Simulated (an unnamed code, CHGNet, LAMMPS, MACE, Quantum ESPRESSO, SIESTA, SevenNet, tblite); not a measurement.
**Running Li+ BF4- in dimethyl sulfoxide at 330 K (96 atoms) with Quantum ESPRESSO**

How do the settings of Quantum ESPRESSO change the result for Li+ BF4- in dimethyl sulfoxide at 330 K (96 atoms)? A plane-wave run serves as the yardstick.

Method: the method is named at each step, in Quantum ESPRESSO 7.5.

### Step 1. The starting structure

The cell holds 96 atoms: 18 C, 9 S, 9 O, 54 H, 1 B, 4 F and 1 Li. Cell: a = 10.470 Å, b = 10.470 Å, c = 10.470 Å, α = 90.0°, β = 90.0°, γ = 90.0°. 9 dimethyl sulfoxide, 1 Li+, 1 BF4- placed at random, at 1.15 g/cm³; overlaps pushed apart, then 10 ps at 550 K with stiff harmonic cages for PF6 and BF4 with UFF radii; Joung-Cheatham ions (J. Phys. Chem. B 112, 9020 (2008)); MMFF94 bonds, angles, torsions, charges and radii (Halgren, J. Comput. Chem. 17, 490 (1996)) in harmonic and 12-6 forms; charges of ions scaled by 0.8. Snapshot after 30 ps at 330 K and fixed volume.

The yardstick, on the same geometry:

```
method                                           : Kohn-Sham DFT, PBE, PAW, plane waves (unnamed code); cutoff 420 eV, Γ point, fermi-dirac smearing of 0.05 eV; PAW set soft_2
r.m.s. force component                           : 0.7783 eV/Å
longest force                                    : 3.267 eV/Å
pressure                                         : 2.537 GPa
gap (highest filled to lowest empty level) : 3.767 eV
SCF cycles                                       : 10
time                                             : 19 s on 4 threads of Arm Neoverse N1, shared host
CPU time                                         : 69 s
```

### Step 2. PBE, sssp-1.3.0-efficiency, 60/480 Ry

Method: Kohn-Sham DFT, PBE, SSSP efficiency 1.3.0 pseudopotentials, plane waves.

pw.in

```
&control
  calculation = 'scf'
  pseudo_dir = './pseudo'
  outdir = './tmp'
  disk_io = 'none'
  tprnfor = .true.
  tstress = .true.
/
&system
  ibrav = 0
  nat = 96
  ntyp = 7
  ecutwfc = 60
  ecutrho = 480
  nosym = .true.
  occupations = 'smearing'
  smearing = 'fd'
  degauss = 0.003675
/
&electrons
  conv_thr = 4.8e-07
  electron_maxstep = 100
  mixing_beta = 0.4
  mixing_mode = 'plain'
  diagonalization = 'david'
/
ATOMIC_SPECIES
C 12.011 C.upf
S 32.060 S.upf
O 15.999 O.upf
H 1.008 H.upf
B 10.810 B.upf
F 18.998 F.upf
Li 6.940 Li.upf
CELL_PARAMETERS angstrom
10.46989 0.00000 0.00000
0.00000 10.46989 0.00000
0.00000 0.00000 10.46989
ATOMIC_POSITIONS crystal
C 0.06560 0.24936 0.73910
S 0.91705 0.15904 0.77664
C 0.94559 0.19591 0.95378
O 0.81628 0.25305 0.72733
H 0.09263 0.22379 0.64930
H 0.04652 0.34991 0.74254
H 0.14640 0.23515 0.79261
H 0.00140 0.28269 0.95859
H 0.00470 0.12481 0.00194
H 0.85440 0.20824 0.00569
C 0.46599 0.67287 0.16160
S 0.53134 0.73990 0.30406
C 0.41355 0.67572 0.41310
O 0.66468 0.69056 0.32702
H 0.36918 0.71628 0.15975
H 0.51414 0.71015 0.07217
H 0.47161 0.56987 0.16471
H 0.31145 0.70862 0.39745
H 0.44264 0.70574 0.50816
H 0.41634 0.57328 0.39702
C 0.88394 0.64292 0.64308
S 0.72709 0.57814 0.60019
C 0.78678 0.45329 0.50334
O 0.65395 0.52073 0.71768
H 0.87799 0.72398 0.70817
H 0.93701 0.56362 0.68621
H 0.92191 0.67609 0.55425
H 0.70172 0.42322 0.45894
H 0.82788 0.37832 0.56298
H 0.84933 0.48238 0.43078
C 0.16198 0.61260 0.88382
S 0.22573 0.64361 0.72026
C 0.37834 0.57502 0.76743
O 0.15380 0.56524 0.62453
H 0.05754 0.61123 0.88215
H 0.19275 0.51790 0.91157
H 0.18399 0.68413 0.95127
H 0.37024 0.47434 0.79488
H 0.42087 0.62313 0.84661
H 0.44060 0.59064 0.68644
C 0.26236 0.34771 0.41109
S 0.29306 0.39042 0.24957
C 0.21989 0.25625 0.16990
O 0.22583 0.51245 0.22288
H 0.16146 0.37076 0.43226
H 0.27449 0.24765 0.42889
H 0.32304 0.40552 0.47528
H 0.26579 0.23326 0.08095
H 0.11870 0.27945 0.15271
H 0.23947 0.17685 0.23281
C 0.10715 0.97698 0.46612
S 0.00853 0.06672 0.35691
C 0.86605 0.97559 0.38502
O 0.99364 0.19677 0.40708
H 0.06919 0.98709 0.56136
H 0.10674 0.88287 0.41840
[... 36 atom lines left out ...]
F 0.21876 0.95547 0.04467
F 0.31389 0.10569 0.89160
F 0.37495 0.89284 0.89066
Li 0.72731 0.38408 0.83763
K_POINTS gamma
```

Launch:

```console
OMP_NUM_THREADS=1 mpirun -np 2 pw.x -in pw.in > output.txt
```

Log:

```text
Program PWSCF
     gamma-point specific algorithms are used
     Parallelization info
     sticks:   dense  smooth     PW     G-vecs:    dense   smooth      PW
     Min        7471    3731    937               687515   243183   30469
     Max        7474    3734    940               687518   243186   30472
     Sum       14945    7465   1877              1375033   486369   60941
     bravais-lattice index     =            0
     lattice parameter (alat)  =      19.7852  a.u.
     unit-cell volume          =    7745.0274 (a.u.)^3
     number of atoms/cell      =           96
     number of atomic types    =            7
     number of electrons       =       268.00
     number of Kohn-Sham states=          161
     kinetic-energy cutoff     =      60.0000  Ry
     charge density cutoff     =     480.0000  Ry
     scf convergence threshold =      4.8E-07
     mixing beta               =       0.4000
     number of iterations used =            8  plain     mixing
     Exchange-correlation=  SLA  PW   PBX  PBC
                           (   1   4   3   4   0   0   0)
     crystal axes: (cart. coord. in units of alat)
               a(1) = (   1.000000   0.000000   0.000000 )
               a(2) = (   0.000000   1.000000   0.000000 )
               a(3) = (   0.000000   0.000000   1.000000 )
     reciprocal axes: (cart. coord. in units 2 pi/alat)
               b(1) = (  1.000000  0.000000  0.000000 )
               b(2) = (  0.000000  1.000000  0.000000 )
               b(3) = (  0.000000  0.000000  1.000000 )
     PseudoPot. # 1 for C :
     Pseudo is Projector augmented-wave + core cor, Zval =  4.0
     PseudoPot. # 2 for S :
     Pseudo is Ultrasoft + core correction, Zval =  6.0
     PseudoPot. # 3 for O :
     Pseudo is Projector augmented-wave + core cor, Zval =  6.0
     PseudoPot. # 4 for H :
     Pseudo is Ultrasoft, Zval =  1.0
     PseudoPot. # 5 for B :
     Pseudo is Ultrasoft + core correction, Zval =  3.0
     PseudoPot. # 6 for F :
     Pseudo is Ultrasoft, Zval =  7.0
     PseudoPot. # 7 for Li:
     Pseudo is Ultrasoft, Zval =  3.0
     atomic species   valence    mass     pseudopotential
     C                 4.00    12.01100     C ( 1.00)
     S                 6.00    32.06000     S ( 1.00)
     O                 6.00    15.99900     O ( 1.00)
     H                 1.00     1.00800     H ( 1.00)
     B                 3.00    10.81000     B ( 1.00)
     F                 7.00    18.99800     F ( 1.00)
     Li                3.00     6.94000     Li( 1.00)
     No symmetry found
   Cartesian axes
     number of k points=     1  Fermi-Dirac smearing, width (Ry)=  0.0037
                       cart. coord. in units 2pi/alat
        k(    1) = (   0.0000000   0.0000000   0.0000000), wk =   2.0000000
     Dense  grid:   687517 G-vectors     FFT dimensions: ( 144, 144, 144)
     Smooth grid:   243185 G-vectors     FFT dimensions: ( 100, 100, 100)
     Check: negative core charge=   -0.000001
     Initial potential from superposition of free atoms
     starting charge     267.5474, renormalised to     268.0000
     Starting wfcs are  223 randomized atomic wfcs
     Self-consistent Calculation
     iteration #  1     ecut=    60.00 Ry     beta= 0.40
     total energy              =   -1200.46111394 Ry
     estimated scf accuracy    <      13.93819783 Ry
     iteration #  2     ecut=    60.00 Ry     beta= 0.40
     total energy              =   -1202.94602363 Ry
     estimated scf accuracy    <       1.32756305 Ry
     iteration #  3     ecut=    60.00 Ry     beta= 0.40
     total energy              =   -1203.03200382 Ry
     estimated scf accuracy    <       0.36267969 Ry
     iteration #  4     ecut=    60.00 Ry     beta= 0.40
     total energy              =   -1203.03516244 Ry
     estimated scf accuracy    <       0.08399173 Ry
     iteration #  5     ecut=    60.00 Ry     beta= 0.40
     total energy              =   -1203.04238404 Ry
     estimated scf accuracy    <       0.00548658 Ry
     iteration #  6     ecut=    60.00 Ry     beta= 0.40
     total energy              =   -1203.04332715 Ry
     estimated scf accuracy    <       0.00065477 Ry
     iteration #  7     ecut=    60.00 Ry     beta= 0.40
     total energy              =   -1203.04347938 Ry
     estimated scf accuracy    <       0.00009274 Ry
     iteration #  8     ecut=    60.00 Ry     beta= 0.40
     total energy              =   -1203.04349181 Ry
     estimated scf accuracy    <       0.00001477 Ry
     iteration #  9     ecut=    60.00 Ry     beta= 0.40
     total energy              =   -1203.04349430 Ry
     estimated scf accuracy    <       0.00000241 Ry
     iteration # 10     ecut=    60.00 Ry     beta= 0.40
     End of self-consistent calculation
          k = 0.0000 0.0000 0.0000 ( 30471 PWs)   bands (ev):
   -43.0870 -23.9909 -22.7252 -22.4850 -22.0816 -21.1782 -20.8972 -20.7883
   -20.4566 -20.4380 -20.2561 -20.2330 -20.1662 -19.8448 -15.0063 -14.9962
   -14.9393 -14.7116 -14.6929 -14.6298 -14.5081 -14.3493 -14.3417 -13.0039
   -12.9401 -12.7695 -12.6282 -12.5779 -12.5448 -12.4704 -12.3774 -12.3269
   -10.4573 -10.2595 -10.0483  -9.9248  -9.7594  -9.6829  -9.6325  -9.5675
    -9.4574  -7.3769  -7.0374  -6.9214  -6.7625  -6.6670  -6.6092  -6.5819
    -6.5390  -6.4917  -6.4591  -6.4141  -6.3784  -6.3262  -6.2799  -6.2320
    -6.2229  -6.1818  -6.1721  -6.0867  -6.0814  -6.0362  -5.9944  -5.9899
    -5.9506  -5.9236  -5.8545  -5.8500  -5.7943  -5.7525  -5.7186  -5.6873
    -5.6245  -5.5354  -5.5176  -5.4216  -5.2941  -5.1686  -5.1216  -5.0916
    -5.0584  -4.9507  -4.9067  -4.8621  -4.8144  -4.7510  -4.7239  -4.6928
    -4.6444  -4.6301  -4.5904  -4.5502  -4.3843  -4.2696  -4.2310  -4.2011
[...]
-1.7105  -1.6243  -1.5712  -1.4666  -1.3688  -1.1498  -0.8878  -0.7158
    -0.4526  -0.3997  -0.2776  -0.2162  -0.1277  -0.0131   3.7587   3.9296
     4.1953   4.2679   4.3182   4.4166   4.5096   4.6013   4.6602   4.7246
     4.7760   4.9131   4.9854   4.9906   5.0942   5.1198   5.2084   5.2372
     5.3218   5.3625   5.4409   5.6028   5.6296   5.6545   5.7290   5.7936
     5.8696
     the Fermi energy is     1.6862 ev
!    total energy              =   -1203.04349475 Ry
     estimated scf accuracy    <       0.00000023 Ry
     smearing contrib. (-TS)   =      -0.00000000 Ry
     internal energy E=F+TS    =   -1203.04349475 Ry
     The total energy is F=E-TS. E is the sum of the following terms:
     one-electron contribution =    -871.84628796 Ry
     hartree contribution      =     525.49130255 Ry
     xc contribution           =    -309.92849264 Ry
     ewald contribution        =    -350.06600510 Ry
     one-center paw contrib.   =    -196.69401160 Ry
     convergence has been achieved in  10 iterations
     Forces acting on atoms (cartesian axes, Ry/au):
     atom    1 type  1   force =    -0.08140085    0.00127284    0.01569329
     atom    2 type  2   force =     0.05280525    0.07531708    0.05092152
     atom    3 type  1   force =    -0.02183559   -0.01600447   -0.00019537
     atom    4 type  3   force =    -0.00067527   -0.02392143    0.01672004
     atom    5 type  4   force =     0.01958989   -0.02487029   -0.12360648
     atom    6 type  4   force =    -0.02861833    0.02762538   -0.00128905
     atom    7 type  4   force =     0.07401838   -0.04220774    0.08415167
     atom    8 type  4   force =    -0.00612661    0.01969744   -0.00773378
     atom    9 type  4   force =    -0.00138363   -0.02589104   -0.01294851
     atom   10 type  4   force =     0.00833745   -0.00538123   -0.01714410
     atom   11 type  1   force =     0.00197955    0.04441837   -0.04294252
     atom   12 type  2   force =     0.00058073    0.08683547   -0.02457342
[...]
atom   92 type  6   force =    -0.06750873   -0.02201504   -0.02074508
     atom   93 type  6   force =     0.03387258    0.01136103   -0.03079924
     atom   94 type  6   force =     0.01422819   -0.00635343    0.04953017
     atom   95 type  6   force =     0.04975893   -0.02738059    0.03127633
     atom   96 type  7   force =     0.00041586    0.00678663   -0.03651336
     Total force =     0.517055     Total SCF correction =     0.000727
     Computing stress (Cartesian axis) and pressure
          total   stress  (Ry/bohr**3)                   (kbar)     P=       25.42
   0.00017140   0.00002578  -0.00000664           25.21        3.79       -0.98
   0.00002578   0.00021031   0.00001883            3.79       30.94        2.77
  -0.00000664   0.00001883   0.00013673           -0.98        2.77       20.11
     Message from routine punch:
     Nothing written, as per user request (disk_io='none')
```

Banners, paths, timers and routine set-up lines are dropped from the logs unmarked, and long logs keep their key lines alone; longer cuts are marked.

Numbers from this run, and their distance from the reference:

```
r.m.s. force component                           : 0.7834 eV/Å
r.m.s. difference of force components            : 17.32 meV/Å
longest difference of force vectors              : 107.2 meV/Å
force difference over r.m.s. force               : 2.225 %
slope of forces against the reference's          : 1.006
correlation of force components                  : 0.9998
gap (highest filled to lowest empty level) : 3.772 eV
gap difference                                   : 0.005 eV
pressure                                         : 2.542 GPa
pressure difference                              : 0.0046 GPa
```

Length of the force difference by element (eV/Å):

```
element  atoms    mean    most
      B      1   0.044   0.044
      C     18  0.0047  0.0095
      F      4   0.092    0.11
      H     54   0.012   0.016
     Li      1  0.0034  0.0034
      O      9   0.050   0.066
      S      9   0.044   0.059
```

Levels nearest the highest filled one (eV from it): -1.56, -1.45, -1.36, -1.14, -0.87, -0.70, -0.44, -0.39, -0.26, -0.20, -0.11, 0.00, 3.77, 3.94, 4.21, 4.28, 4.33, 4.43, 4.52, 4.61, 4.67, 4.74, 4.79, 4.93.

A closer look about O4, picked at random: 9 atoms, nearest first, numbered in the order of the input, with positions taken from that point.

```
atom      x      y      z  distance (Å)  bonds     Fx     Fy  Fz (eV/Å)
  O4   0.00   0.00   0.00          0.00      2  -0.02  -0.62       0.43
  S2   1.06  -0.98   0.52          1.53      3   1.36   1.94       1.31
Li96  -0.93   1.37   1.15          2.02      4   0.01   0.17      -0.94
 H29   0.12   1.31  -1.72          2.17      1   0.08  -0.17       0.01
 H76  -2.45  -0.60   0.16          2.52      1  -0.07  -0.16       0.12
  C1   2.61  -0.04   0.12          2.61      4  -2.09   0.03       0.40
  H6   2.41   1.01   0.16          2.62      1  -0.74   0.71      -0.03
  C3   1.35  -0.60   2.37          2.80      4  -0.56  -0.41      -0.01
 H10   0.40  -0.47   2.91          2.98      1   0.21  -0.14      -0.44
```

Forces lie 2.2 % from the reference's.

### Step 3. PBE, sssp-1.3.0-efficiency, 35/280 Ry

Method: Kohn-Sham DFT, PBE, SSSP efficiency 1.3.0 pseudopotentials, plane waves.

Edit pw.in of step 2 so:

```diff
@@ -12,4 +12,4 @@
   ntyp = 7
-  ecutwfc = 60
-  ecutrho = 480
+  ecutwfc = 35
+  ecutrho = 280
   nosym = .true.
```

Log:

```text
[banner, memory and clock lines left out]
Program PWSCF
     gamma-point specific algorithms are used
     bravais-lattice index     =            0
     lattice parameter (alat)  =      19.7852  a.u.
     unit-cell volume          =    7745.0274 (a.u.)^3
[... lines left out ...]
     number of k points=     1  Fermi-Dirac smearing, width (Ry)=  0.0037
[... lines left out ...]
     total energy              =   -1200.31149896 Ry
[... lines left out ...]
     total energy              =   -1202.73524742 Ry
[... lines left out ...]
     total energy              =   -1202.80122781 Ry
[... lines left out ...]
     total energy              =   -1202.80997746 Ry
[... lines left out ...]
     total energy              =   -1202.80998060 Ry
[... lines left out ...]
     the Fermi energy is     1.6880 ev
!    total energy              =   -1202.80998101 Ry
[... lines left out ...]
     smearing contrib. (-TS)   =      -0.00000000 Ry
     internal energy E=F+TS    =   -1202.80998101 Ry
     The total energy is F=E-TS. E is the sum of the following terms:
     one-electron contribution =    -871.46178259 Ry
     hartree contribution      =     525.31074831 Ry
     xc contribution           =    -309.87351184 Ry
     ewald contribution        =    -350.06600513 Ry
     one-center paw contrib.   =    -196.71942977 Ry
     convergence has been achieved in  10 iterations
     Forces acting on atoms (cartesian axes, Ry/au):
     atom    1 type  1   force =    -0.08363413    0.00115397    0.01658317
     atom    2 type  2   force =     0.05292247    0.07501477    0.05097979
     atom    3 type  1   force =    -0.02238850   -0.01643355   -0.00110125
[...]
atom   95 type  6   force =     0.04946251   -0.02724496    0.03123267
     atom   96 type  7   force =     0.00041091    0.00680691   -0.03667751
     Total force =     0.523206     Total SCF correction =     0.000859
     Computing stress (Cartesian axis) and pressure
          total   stress  (Ry/bohr**3)                   (kbar)     P=       -0.78
  -0.00000756   0.00002250  -0.00000530           -1.11        3.31       -0.78
   0.00002250   0.00003174   0.00001988            3.31        4.67        2.92
  -0.00000530   0.00001988  -0.00004003           -0.78        2.92       -5.89
     Message from routine punch:
     Nothing written, as per user request (disk_io='none')
```

Numbers from this run, and their distance from the reference:

- r.m.s. force component: 0.7927 eV/Å
- r.m.s. difference of force components: 28.02 meV/Å
- longest difference of force vectors: 99.77 meV/Å
- force difference over r.m.s. force: 3.6 %
- slope of forces against the reference's: 1.018
- correlation of force components: 0.9995
- gap (highest filled to lowest empty level): 3.771 eV
- gap difference: 0.0037 eV
- pressure: -0.0777 GPa
- pressure difference: -2.615 GPa
- energy less the same-level run's: 33.09 meV/atom
- r.m.s. force difference from the same-level run: 16.91 meV/Å

This is a coarse setting, run to see what it loses.

Against the first run (2.2 %), the force difference from the reference is 3.6 %: the cutoff matters here.

### Step 4. All runs compared

Differences are against the plane-wave reference, forces as r.m.s. over components; share is that over the reference's r.m.s. force, slope the least-squares factor from reference forces to these. Total energies of different programs have different zeros and aren't compared.

```
                                              run  Δ force, r.m.s. (meV/Å)  share (%)  slope  Δ pressure (GPa)  Δ gap (eV)  cores  CPU time  memory (GiB)
                                        reference                        -          -      -                 -           -      4      69 s           1.2
         QE PBE, sssp-1.3.0-efficiency, 60/480 Ry                     17.3       2.23  1.006            0.0046       0.005      2         -             -
QE PBE, sssp-1.3.0-efficiency, 35/280 Ry (coarse)                     28.0       3.60  1.018             -2.62      0.0037      2         -             -
```

Rows marked coarse were listed beforehand as settings not expected to be converged; some can still land near the reference.

CPU time is summed over cores on a shared host, where runs went side by side, so it is rough.

Within one program, basis, potentials and functional, energies share a zero. Each run against its twin at the usual cutoff or grid and solver:

```
                                     run                              twin  Δ energy (meV/atom)  Δ force, r.m.s. (meV/Å)
QE PBE, sssp-1.3.0-efficiency, 35/280 Ry  sssp-1.3.0-efficiency, 60/480 Ry                 33.1                     16.9
```

### Step 5. Results

| Item | Value |
| --- | --- |
| nearest in forces | QE PBE, sssp-1.3.0-efficiency, 60/480 Ry, 2.2 % |

**Reading.** PBE on plane waves or a grid with other potentials, cutoffs or grids, coarse settings apart, differs from the reference by 2.2 % (QE PBE, sssp-1.3.0-efficiency, 60/480 Ry) of the r.m.s. force; this holds the reference's own error, so differences of a few per cent don't tell which side is nearer the exact PBE result (QE's 60 Ry are 816 eV, against the reference's 420 eV). Runs with settings chosen to be coarse differ by 3.6 % (QE PBE, sssp-1.3.0-efficiency, 35/280 Ry), their programs' other errors included. PBE gaps agree with the reference's 3.77 eV within 0.005 eV. In pressure, QE PBE, sssp-1.3.0-efficiency, 35/280 Ry misses by -2.6 GPa, at the same functional; a cutoff this low leaves a large Pulay stress. The network of contacts between molecules at the start is that of the classical potential that made the cell, and needn't be the one that DFT or experiment would give. The reference's PBE has no dispersion term, which matters for the binding between molecules or layers. The density was typed from a rule of thumb and may lie off the real one at this temperature. The electronic-structure runs sample only Γ, in a cell whose shortest periodic width is 10 Å.

[Also dropped from logs without a mark: logging warnings of Python, and SIESTA's first energy breakdown and zero terms.]

[Logs are printed without paths, hosts, clocks, repeated set-up lines and the standing remarks that a program may print on its own settings, such as how far it seeks lower states.]

[Hosts, paths, dates, database ids (printed as entryN), source tags and the programs' standing remarks are cut or masked in the printed files.]

[The MMFF94 radii named for the starting cell were scaled by 0.96; in molecules described by MMFF94, hydrogen bound to N, O or S took a small fixed 12-6 site in their place.]
